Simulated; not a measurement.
# Si_Ca in CaO (Fm-3m), charge +1, part 2 of 2

Wanted: the geometry of Si_Ca at charge +1 in CaO (Fm-3m), and the states that it brings. We take a cell of 54 host atoms with 1 Ca taken out and 1 Si put in.

Plane-wave PAW DFT, r2SCAN; relaxation and single points of a defect supercell at fixed charge in a uniform background.

So far: The structure; Geometry, r2SCAN.

## 2. Geometry, r2SCAN (continued)

Level of this step: plane-wave PAW DFT, r2SCAN; relaxation of all atoms of a defect supercell at fixed charge in a uniform background; PAW set soft_1.

The steps of the relaxation:

```
step  energy less that of the first step (eV)  largest force component (eV/Å)
   1                                   0.0000                          1.5445
   2                                  -0.9262                          0.8890
   3                                  -1.5111                          0.5635
   4                                  -1.7529                          0.7051
   5                                  -1.8784                          0.8560
   6                                  -1.8533                          3.6637
   7                                  -2.2124                          1.0138
   8                                  -2.5766                          1.0624
   9                                  -3.0271                          1.0193
  10                                  -3.3267                          0.6013
  11                                  -3.4116                          0.1478
  12                                  -3.4137                          0.0326
  13                                  -3.4137                          0.0171
```

Relaxation step 6 was tried and not accepted.

The atoms that moved most (Å, from the sites as typed, ahead of the random displacement, the mean shift of all atoms taken out):

| atom | dx | dy | dz | length |
| --- | --- | --- | --- | --- |
| Si51 | 0.328 | 0.328 | -0.329 | 0.569 |
| O46 | 0.077 | -0.404 | -0.079 | 0.419 |
| O34 | -0.403 | 0.077 | -0.079 | 0.418 |
| O28 | 0.080 | 0.079 | 0.402 | 0.417 |
| O44 | -0.193 | 0.016 | -0.016 | 0.195 |
| O32 | 0.017 | -0.193 | -0.016 | 0.194 |
| O50 | 0.016 | 0.016 | 0.193 | 0.194 |
| Ca53 | 0.090 | 0.090 | -0.011 | 0.128 |

The largest force component ends at 0.0171 eV/Å, within the tolerance of 0.02 eV/Å. The energy fell by 3.41 eV, counted from the randomly displaced start.

Neighbours of Si51 at the end:

```csv
atom,distance (Å)
O46,1.703
O34,1.703
O28,1.704
O32,2.952
O44,2.952
O50,2.953
Ca35,3.069
Ca47,3.069
Ca53,3.071
```

Among the atoms that came to bonding distance: O28–Si51 1.70 Å (from 2.40); O34–Si51 1.70 Å (from 2.40); O46–Si51 1.70 Å (from 2.40).

## 3. Single point on the relaxed structure

Defect states can disperse in a cell of this size, so the energy is taken again at a 2×2×2 shifted mesh, on the relaxed structure. This run also reports how far each state near the gap is spread, and the spin density at the nuclei.

The sampling is now a 2×2×2 shifted mesh.

qp1_M1.point/input.yaml

```yaml
crystal:
  checkpoint: "../qp1_M1.relax.run"
  host: checkpoint
total_charge: 1
basis:
  ecutwfc: 500
  xc_grid: 2
hamiltonian:
  xc: r2scan
  pseudopotentials: { kind: paw, paw: { folder: soft_1 } }
kpoints:
  mp_grid: { grid: [2, 2, 2], shift: [0.5, 0.5, 0.5] }
magnetization:
  spin_polarized: true
  initial_magnetization: 1
  spin_locking: { lock_magnetization: hard }
scf:
  occupations: { method: fermi_dirac, width: 0.01 }
  max_iter: 100
output:
  forces: true
  eigenvalues: true
  charged_corrections:
    epsilon: 3.85
    static_epsilon: 16.67
    defect_position: [0.666667, 0.666667, 0.333333]
  eigenstates: { localisation: true }
  populations: true
  efg: {}
  band_densities: [{ bands: [v1, v1] }, { bands: [c1, c1] }]
  write_density: true
  write_potential: true
  volumetric_format: npy
  elf: true
checkpoint:
  read: "../qp1_M1.relax.run"
  write: "../qp1_M1.point.run"
  compress: false
  write_wavefunctions: false
  write_every: 100000
```

Command:

```sh
$ dft run input.yaml --threads 4 --pin off --max-ram 15073MiB --backend cpu --events-out ev --progress --plain --runs-dir out
```

Numbers of over 12 decimals in the logs are rounded to 6 here.

Output:

```text
[...]
crystal.checkpoint: the structure is that of <dir>, a `relax` run, at its step 13: its result, under r2scan at a charge of 1 e; 54 atoms read, 0 with a starting moment; crystal.structure_sha256 for this input is
[...]
Crystal: 54 atoms, lattice volume = 744.345 Å³
Basis set: ecut = 500 eV, 18883 PW (Γ), exchange–correlation on 150×150×150 points (8 copies of the dense FFT grid, shifted against one another)
Bands: 267, of which v1, the nominal top of the filled ones, is band 213 counted from 1 (212 counted from 0)
Symmetry: 1 space group operations
[...]
k-points: 4 of 8 (time reversal used)
[...]
Stability of the state it starts from, as read at its close in the collinear treatment: not read, because the mixer in use, unlike msr1, does not test its closes by its own steps (another_mixer); its run was given moments
Starting moments: Σ|m| = 1 μB on 54 of 54 sites; this step starts from the density that it was given
[...]
SCF iter   8: F=-63463.544279 eV  HF=-63463.544279 eV  |F-HF|=2.82e-9  |Δ(HF+E_count)|=   6.90e-9  Δρ=7.17e-7 (↑7.17e-7 ↓6.92e-7)  dr2=1.01e-8  dr2_τ=2.07e-10  dr2_m=3.28e-10  M=1.000 μB ∫|m|=1.120 μB  ethr=1.59e-11  ⟨swp⟩=7.0  Hψ=11098  notcnv=0
SCF 1 converged in 8 iterations: F = -63463.544279 eV  dr2 = 1.01e-8
[...]
this state was not tested for a lower state beside it, because the mixer in use, unlike msr1, does not test its closes by its own steps (another_mixer; see scf.mixing.algorithm and scf.lower_state_search)
SCF converged after 8 iterations
Magnetization: 1.0000 μB (213.0000 up, 212.0000 down)
Absolute magnetization: 1.1228 μB (∫|ρ↑−ρ↓|, with the PAW one-centre terms)
[...]
Per-site moments (μB) at R_I (Å): [(0.00246357, 0.924535), (0.000547811, 0.972601), (-1.0447631961780913e-5, 0.986027), [... 51 left out ...]
Free energy (F): -63463.544279 eV
[...]
Internal energy: -63463.544279 eV  (E = F + TS)
E sigma→0 (E₀):  -63463.544279 eV
Fermi energy:    10.464064 (↑ 10.676884, ↓ 9.361214) eV
[...]
--- Forces (eV/Å), atoms counted from 1 ---
  atom   1  Ca     0.00054100     0.00092379    -0.00729247
  atom   2  O      0.00048618     0.00144034     0.00093997
  [... 10 atoms left out ...]
  atom  13  Ca     0.00409217     0.00047537    -0.00412960
  [... 14 atoms left out ...]
  atom  28  O      0.00574118     0.00586535    -0.05706051
  [... 3 atoms left out ...]
  atom  32  O      0.00384491    -0.01024036    -0.00492592
  [... 1 atom left out ...]
  atom  34  O      0.05905583     0.02579584    -0.00750348
  [... 2 atoms left out ...]
  atom  37  Ca    -0.00034732     0.00471377    -0.00418751
  [... 6 atoms left out ...]
  atom  44  O     -0.01008385     0.00436734    -0.00531059
  [... 1 atom left out ...]
  atom  46  O      0.02440999     0.05942739    -0.00681998
  [... 2 atoms left out ...]
  atom  49  Ca    -0.00535549    -0.00530935     0.00021589
  atom  50  O      0.00577807     0.00564028     0.01385951
  atom  51  Si    -0.02097498    -0.02052170     0.01683552
  [... 3 atoms left out ...]
  max |Σ_I F_I| component: 2.27e-2 eV/Å
--- PAW observables at the nuclei: V_zz in 10²¹ V/m², potentials from the cell's mean, atoms counted from 1 ---
  [... 24 lines on atoms farther from the defect left out ...]
  atom  13  Ca V_zz =    +1.396337   η = 0.0932   by run symmetry: allowed
            electrostatic potential = -2216.690859 V   contact ρ = 41613.866545 e/Å³   contact ρ_s (e/Å³): all electrons -0.023816, valence -0.025056
  [... 28 lines on atoms farther from the defect left out ...]
  atom  28  O  V_zz =    +5.593500   η = 0.0932   by run symmetry: allowed
[...]
atom  32  O  V_zz =    +0.387448   η = 0.7382   by run symmetry: allowed
[...]
atom  34  O  V_zz =    +5.593848   η = 0.0899   by run symmetry: allowed
[...]
atom  37  Ca V_zz =    +1.397384   η = 0.0883   by run symmetry: allowed
[...]
atom  44  O  V_zz =    +0.387022   η = 0.7393   by run symmetry: allowed
[...]
atom  46  O  V_zz =    +5.593447   η = 0.0900   by run symmetry: allowed
[...]
atom  49  Ca V_zz =    +1.423213   η = 0.0747   by run symmetry: allowed
[...]
atom  50  O  V_zz =    +0.387459   η = 0.7103   by run symmetry: allowed
[...]
atom  51  Si V_zz =    -2.378345   η = 0.0097   by run symmetry: allowed
[...]
--- Charged-cell corrections in eV (Makov–Payne, q = +1.000 e, ε = 3.850 of the electrons, 16.670 with the ions) ---
[...]
E_corr1          = +0.595995  (monopole, q²α_M/2εL)
  F Makov-Payne    = n/a  (the rows are of the electrons' constant alone; dft place-levels tells what screens the charge)
[...]
--- Band table (eV; the first three rows and the last of 8) ---
[...]
[... further k-points left out ...]
--- Löwdin populations: 54 sites ---
  site symbol       q [e]    m [muB]
     0     Ca      8.3301     0.0011
     1      O      7.3623     0.0006
  [... 10 atoms left out ...]
    12     Ca      8.3330     0.0013
  [... 14 atoms left out ...]
    27      O      7.0673     0.0539
  [... 3 atoms left out ...]
    31      O      7.3322     0.0466
  [... 1 atom left out ...]
    33      O      7.0671     0.0538
  [... 2 atoms left out ...]
    36     Ca      8.3330     0.0013
  [... 6 atoms left out ...]
    43      O      7.3322     0.0466
  [... 1 atom left out ...]
    45      O      7.0671     0.0539
  [... 2 atoms left out ...]
    48     Ca      8.3330     0.0013
    49      O      7.3322     0.0464
    50     Si      2.9198     0.6130
  [... 3 atoms left out ...]
  spilling = 0.018058 (of n_electrons = 425.000000)
--- Band densities, each state counted as filled ---
  window                                       electrons  max residual (eV)  cut levels
  bands: [v1, v1]                    1.000000 + 1.000000             2.1e-4           0
  bands: [c1, c1]                    1.000000 + 1.000000             1.7e-4           0
```

Wall time 3.9 min (4 threads of Arm Neoverse V2, shared host); peak memory 5.3 GiB; 15 min of CPU time.

Under r2SCAN at a 2×2×2 shifted mesh the largest force component on this structure is 0.06 eV/Å.

States next to the filling edge at the first k-point, on the run's own zero (eigenstates.tsv). The participation number counts the atoms that a state is spread over, of 54; bands count from 0.

| spin | band | energy (eV) | occupation | participation | largest share on | share |
| --- | --- | --- | --- | --- | --- | --- |
| down | 206 | 7.031 | 1.00 | 17.1 | O32 | 0.12 |
| down | 207 | 7.058 | 1.00 | 18.4 | O50 | 0.11 |
| down | 208 | 7.119 | 1.00 | 11.6 | O32 | 0.18 |
| down | 209 | 7.149 | 1.00 | 12.6 | O50 | 0.23 |
| down | 210 | 7.261 | 1.00 | 19.2 | O50 | 0.15 |
| down | 211 | 7.281 | 1.00 | 14.6 | O32 | 0.16 |
| down | 212 | 11.440 | 0.00 | 5.9 | Si51 | 0.38 |
| down | 213 | 12.097 | 0.00 | 43.9 | Ca29 | 0.04 |
| down | 214 | 12.109 | 0.00 | 43.5 | Ca29 | 0.04 |
| down | 215 | 12.126 | 0.00 | 43.9 | Ca5 | 0.03 |
| down | 216 | 12.512 | 0.00 | 39.6 | Ca29 | 0.05 |
| up | 207 | 7.009 | 1.00 | 13.1 | O50 | 0.22 |
| up | 208 | 7.041 | 1.00 | 11.7 | O32 | 0.18 |
| up | 209 | 7.095 | 1.00 | 23.3 | O50 | 0.09 |
| up | 210 | 7.235 | 1.00 | 23.5 | O54 | 0.07 |
| up | 211 | 7.241 | 1.00 | 23.9 | O32 | 0.07 |
| up | 212 | 9.437 | 1.00 | 4.5 | Si51 | 0.43 |
| up | 213 | 12.094 | 0.00 | 43.8 | Ca29 | 0.04 |
| up | 214 | 12.106 | 0.00 | 43.5 | Ca29 | 0.04 |
| up | 215 | 12.123 | 0.00 | 43.9 | Ca11 | 0.03 |
| up | 216 | 12.508 | 0.00 | 39.6 | Ca29 | 0.05 |
| up | 217 | 12.567 | 0.00 | 39.8 | Ca23 | 0.06 |

Under r2SCAN at the first k-point of a 2×2×2 shifted mesh, the highest filled state is spin up, spread over 5 of 54 atoms, and the lowest empty one, 2.00 eV above it, is spin down, spread over 6 of 54 atoms.

Valence electrons by atom (Löwdin), nearest atoms first, with the excess over far atoms of the same element, which can also hold differences between inequivalent host sites (the log counts sites from 0):

```
atom  distance from the centre (Å)  electrons  excess
Si51                          0.57      2.920       -
 O34                          1.99      7.067  -0.294
 O28                          2.00      7.067  -0.294
 O46                          2.00      7.067  -0.294
 O32                          2.59      7.332  -0.029
 O50                          2.59      7.332  -0.029
 O44                          2.60      7.332  -0.029
Ca49                          3.28      8.333   0.001
```

The largest moments in the atoms' spheres: Si51 0.12, O32 0.05, O44 0.05, O50 0.05, O28 0.05, O46 0.05 μB.

Isotropic hyperfine couplings from the contact spin densities (Fermi contact term with core polarisation, no dipolar part), the largest:

| atom | isotope | distance from the centre (Å) | contact spin density (e/Å³) | A (MHz) |
| --- | --- | --- | --- | --- |
| Si51 | 29Si | 0.57 | 10.8 | -1422.2 |
| O46 | 17O | 2.00 | 0.656 | -59.0 |
| O34 | 17O | 1.99 | 0.656 | -58.9 |
| O28 | 17O | 2.00 | 0.656 | -58.9 |
| O32 | 17O | 2.59 | 0.450 | -40.4 |
| O44 | 17O | 2.60 | 0.450 | -40.4 |
| O50 | 17O | 2.59 | 0.448 | -40.2 |
| Ca19 | 43Ca | 4.83 | 0.0881 | -3.9 |
| Ca7 | 43Ca | 4.84 | 0.0879 | -3.9 |
| Ca1 | 43Ca | 4.83 | 0.0875 | -3.9 |

Spin density in the ac plane at fractional y = 0.667, through the centre, with atoms of Ca and Si within 0.45 Å of it.

Ten even steps from '0' (0.00 e/Å³) to '9' (0.32 e/Å³), each cell a mean:
```
00000000000000000000000000000
00000000000000000000000000000
00000000000000000000000000000
00000000000000000000000000000
00000000000000000000000000000
00000000000000000000000000000
00000000000000000000000000000
00000000000000000000000000000
00000000000000000000000000000
00000000000000000000000000000
00000000000000000000000000000
00000000000000000000000000000
00000000000000000000000000000
00000000000000000000000000000
00000000000000001111100000000
00000000000000001467641000000
00000000000000000269963000000
00000000000000000024542100000
00000000000000000001121000000
00000000000000000000000000000
00000000000000000000000000000
00000000000000000000000000000
00000000000000000000000000000
00000000000000000000000000000
```
Columns run along a (10.2 Å), rows up along c (10.2 Å). Atoms in or near the plane, at fractional coordinates: Ca at (0.99, 0.01), Ca at (0.00, 0.33), Ca at (0.00, 0.67), Ca at (0.33, 0.00), Ca at (0.33, 0.33), Ca at (0.32, 0.68), Ca at (0.67, 0.01), Si at (0.64, 0.40), Ca at (0.67, 0.68).

ELF of down spins in the ac plane at fractional y = 0.667, through the centre, with atoms of Ca and Si within 0.45 Å of it. It is the smooth field of the valence electrons, not physical close to the nuclei.

Ten even steps from '0' (0.02) to '9' (0.85), each cell a mean:
```
99820002899981000489996000179
88720110279971011026885001015
12100121002320012100121002200
00000000000000000000000000100
00110002200011000220001100010
41010038873012004887301100477
97200049999500005999950001799
99710028989940002898993000599
99940003899960000389996000179
99840110268840132026885001015
23310122001100145310110002200
00000011000000125531000001100
00110000000023223432232100000
30021014652013442221344200466
96100028999501344233244201799
99710017999950013212133100699
99940002899982000121121000179
99940010279982000001110000016
24410021003430001000000000000
00000000000000000000000000000
00110000100011000220001000121
51011016763012003887300002788
97100038999500004999950002899
99600017999950002898993000699
```
Columns run along a (10.2 Å), rows up along c (10.2 Å). Atoms in or near the plane, at fractional coordinates: Ca at (0.99, 0.01), Ca at (0.00, 0.33), Ca at (0.00, 0.67), Ca at (0.33, 0.00), Ca at (0.33, 0.33), Ca at (0.32, 0.68), Ca at (0.67, 0.01), Si at (0.64, 0.40), Ca at (0.67, 0.68).

Electrostatic potential energy in the ac plane at fractional y = 0.667, through the centre, with atoms of Ca and Si within 0.45 Å of it. With pseudopotentials it is smooth inside the atoms' cores, unlike the true potential.

Ten even steps from '0' (-58 eV) to '9' (12 eV), each cell a mean:
```
02689998510268999851137999862
65789999865578999987568999997
98899999998889999999889999999
99999999999999999999999999999
99999998899999999889999999999
89999986568999998656899999876
36899984114799998411479999731
02699986100489998510048999730
01489998521379999852137999962
54689999876689999987668999997
88899999998899999999889999999
99999999999999998899999999999
99999999999999986567999999999
89999998778999985454799999877
47899986324799997466489999742
02699996200379999644479999730
00489998510168999987789999862
44589999864468999999999999987
88889999998889999999999999999
99999999999999999999999999999
99999999999999999889999999889
79999987678999998656899998756
36899986224799998411479998621
02799986100379998510048999720
```
Columns run along a (10.2 Å; values clipped at the 3rd and 97th percentile), rows up along c (10.2 Å). Atoms in or near the plane, at fractional coordinates: Ca at (0.99, 0.01), Ca at (0.00, 0.33), Ca at (0.00, 0.67), Ca at (0.33, 0.00), Ca at (0.33, 0.33), Ca at (0.32, 0.68), Ca at (0.67, 0.01), Si at (0.64, 0.40), Ca at (0.67, 0.68).

From the caveats of place-levels on the r2SCAN run of this state at a 2×2×2 shifted mesh, each cut to its opening words:

- charge +1 (1 μB): its alignment with the host at atomic sites is doubtful: the cell is too small to show whether the defect's potential has decayed: take a larger one
- charge +1 (1 μB): flagged: stability check not made

## 4. What came out

```yaml
charge: +1
total_moment: 1.00 μB, locked in the input
energy_gained_in_the_first_finished_relaxation_of_this_state_as_set_up: 3.41 eV, from the randomly displaced start
largest_displacement_from_the_ideal_sites: 0.57 Å
neighbours_of_si51: O 1.70, O 1.70, O 1.70, O 2.95, O 2.95, O 2.95 Å
correction_by_place_levels_image_charge_and_alignment_r2scan: 0.02 eV
move_of_si51_off_its_site: 0.57 Å
highest_filled_state_at_the_first_k_point: spin up, spread over 5 of 54 atoms
lowest_empty_state_at_the_first_k_point: 2.00 eV above it, spin down, spread over 6 of 54 atoms
largest_contact_hyperfine_coupling: -1422 MHz (29Si, Si51)
```

At charge +1 the cell relaxes by 3.41 eV from its start (a figure that depends in part on that start) in its first finished relaxation; after the last one (r2SCAN) atoms stand up to 0.57 Å from the ideal sites; at the first k-point the highest filled state is spread over 5 of 54 atoms and the lowest empty one lies 2.00 eV above it. place-levels (r2SCAN) holds charge +1 at 1 μB, and puts (+2/+1) at 2.51 eV and (+1/0) at 3.14 eV above the valence top, with a gap of 4.20 eV. The energy fell by 3.414 eV from the randomly displaced start; against the sites as typed, Si51 ends farthest off, by 0.57 Å, once the mean shift is taken out. Against a neutral run at the same places, place-levels reads the difference in charge as narrow (1.41 Å where it is widest against the cell, wide from 1.44 Å); the carrier so read can be that of either run. Keep in mind: r2SCAN makes the gap too small and tends to spread out bound carriers.

[Logs are printed without paths, hosts, clocks, repeated set-up lines and the standing remarks that a program may print on its own settings, such as how far it seeks lower states.]

[Hosts, paths, dates, database ids (printed as entryN), source tags and the programs' standing remarks are cut or masked in the printed files.]

[A defect's name tells the site on which it was built; relaxed atoms can leave that site.]

[For some hosts the program warned that the k-mesh of the response run may be too coarse for force constants and the static dielectric constant; such warnings are not shown here.]
